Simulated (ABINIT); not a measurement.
Records of electronic-structure calculations.

```json
{"subject": "Iridium (Fm-3m): phonons and their coupling to the electrons", "lattice_ang": [[0.0, 1.9337, 1.9337], [1.9337, 0.0, 1.9337], [1.9337, 1.9337, 0.0]], "atoms": [["Ir", 0.0, 0.0, 0.0]], "method": "DFT PBE, scalar-relativistic, plane waves, PseudoDojo norm-conserving pseudopotentials", "program": "ABINIT 10.8.3", "settings_of_one_run": "cutoff 30 Ha, 12×12×12 k-mesh, nonlocal form Legendre, Gaussian occupations, smearing width 0.01 Ha, tolvrs 1.00e-10, 4×4×4 q-mesh", "notes": "The database entry behind the starting cell differs from later determinations by our own check (0.1 to 0.3 % short, probably kX units). The program’s warnings: ASR/=0 not allowed with q/=0 => ASR reset to 0 locally \n. The base run prints -0.87 GPa, mostly the error of a finite basis; the relaxation, with a smoothed and higher cutoff, had brought the cell to rest. These are harmonic frequencies at zero temperature: anharmonic shifts and linewidths and thermal expansion are left out. Spin-orbit coupling is left out, which can matter for the heavy elements here. In a metal the frequencies hang on the k mesh and the smearing, most of all near Kohn anomalies.", "results": {"space_group_after_relaxation": "Fm-3m", "volume_per_atom": "14.5 Å³", "q_mesh": "4×4×4", "lowest_mode_on_the_q_mesh_acoustic_ones_at_the_zone_centre_apart": "85.2 cm⁻¹", "zero_point_energy_per_atom": "26.8 meV", "heat_capacity_at_300_k": "23.9 J/(mol atoms K)", "vibrational_entropy_at_300_k": "35.4 J/(mol atoms K)", "electron_phonon_coupling_constant": "0.538", "logarithmic_mean_frequency_weighted_by_the_coupling": "204.9 K", "density_of_states_at_the_fermi_level": "0.942 states/eV/cell", "imaginary_modes_on_the_q_mesh": "none"}}
```

Measured cost of this study's runs, whether or not they are used above (ABINIT, PBE, Ir, 1 atom), on shared hosts:

| run | k-mesh | cutoff | q-mesh | hardware | runs | wall time |
| --- | --- | --- | --- | --- | --- | --- |
| single point | 8×8×8 | 30 Ha | – | 8 MPI ranks of AMD EPYC 7B13 (Zen 3) | 1 | 3.7 s |
| relax cell and atoms | 12×12×12 | 38 Ha | – | 8 MPI ranks of AMD EPYC 7B13 (Zen 3) | 1 | 16 s |
| single point | 12×12×12 | 30 Ha | – | 8 MPI ranks of AMD EPYC 7B13 (Zen 3) | 1 | 6.2 s |
| zone-centre linear response | 12×12×12 | 30 Ha | – | 8 MPI ranks of AMD EPYC 7B13 (Zen 3) | 1 | 17 s |
| phonons by linear response | 12×12×12 | 30 Ha | 4×4×4 | 8 MPI ranks of AMD EPYC 7B13 (Zen 3) | 1 | 20 min |
| phonon dispersion | 12×12×12 | 30 Ha | 4×4×4 | 1 thread of AMD EPYC 7B13 (Zen 3) | 1 | 0.74 s |
| phonon density of states | 12×12×12 | 30 Ha | 4×4×4 | 1 thread of AMD EPYC 7B13 (Zen 3) | 1 | 0.85 s |
| non-self-consistent bands | 36×36×36 | 30 Ha | – | 8 MPI ranks of AMD EPYC 7B13 (Zen 3) | 1 | 60 s |
| electron-phonon coupling | 36×36×36 | 30 Ha | 4×4×4 | 8 MPI ranks of AMD EPYC 7B13 (Zen 3) | 3 | 4.5 to 12 min each |

Each time is that of one step. Some steps read the files of earlier runs, which need not all be listed here.

[Host names and launcher messages were left out of these logs when they were recorded.]

[Logs are printed without paths, hosts, clocks, repeated set-up lines and the standing remarks that a program may print on its own settings, such as how far it seeks lower states.]

[Hosts, paths, dates, database ids (printed as entryN), source tags and the programs' standing remarks are cut or masked in the printed files.]
